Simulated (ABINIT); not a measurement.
An input for ABINIT 10.8.3 (K2Se (Fm-3m)):

```
acell 3*1.0 Angstrom
rprim 
  -0.000000000000 3.838000000000 3.838000000000
  3.838000000000 -0.000000000000 3.838000000000
  3.838000000000 3.838000000000 -0.000000000000
ntypat 2
znucl 19 34
natom 3
typat 1 1 2
xred 
  0.250000000000 0.250000000000 0.250000000000
  0.750000000000 0.750000000000 0.750000000000
  0.000000000000 0.000000000000 0.000000000000
pp_dirpath "pseudos"
pseudos "K.upf, Se.upf"
ecut 39
ngkpt 4 4 4
nshiftk 1
shiftk 0.11 0.21 0.31
kptopt 3
chksymbreak 0
iscf -2
irdden 1
istwfk *1
nband 32
nbdbuf 4
tolwfr 1e-09
nstep 60
prtvol 0
indata_prefix "in"
outdata_prefix "out"
tmpdata_prefix "tmp"
```

```sh
OMP_NUM_THREADS=1 mpirun -n 4 abinit run.abi > log
```

**Question.** Estimate wall time and host memory on 4 MPI ranks of Intel Xeon Platinum 8488C (Sapphire Rapids), shared host.

It took 2.3 min; on shared hardware allow 70 s to 4.6 min. Peak host memory was 0.64 GiB.

[Paths, hosts, dates, memory and timing lines, banners, echoed tables and standing remarks are left out of the program output.]

[Logs are printed without paths, hosts, clocks, repeated set-up lines and the standing remarks that a program may print on its own settings, such as how far it seeks lower states.]

[Runs of the session that timed out or met a known fault of the program may be left out.]

[Hosts, paths, dates, database ids (printed as entryN), source tags and the programs' standing remarks are cut or masked in the printed files.]

[G0W0 gaps are taken among the corrected bands and points alone; a level outside them can change the order at an edge.]

[Where the unnamed code stands beside ABINIT at settings called matched, ABINIT's density can come from a denser mesh and the files from another edition; pairs whose starting gaps differed by over 0.03 eV were left out, so agreement reads better than it is.]
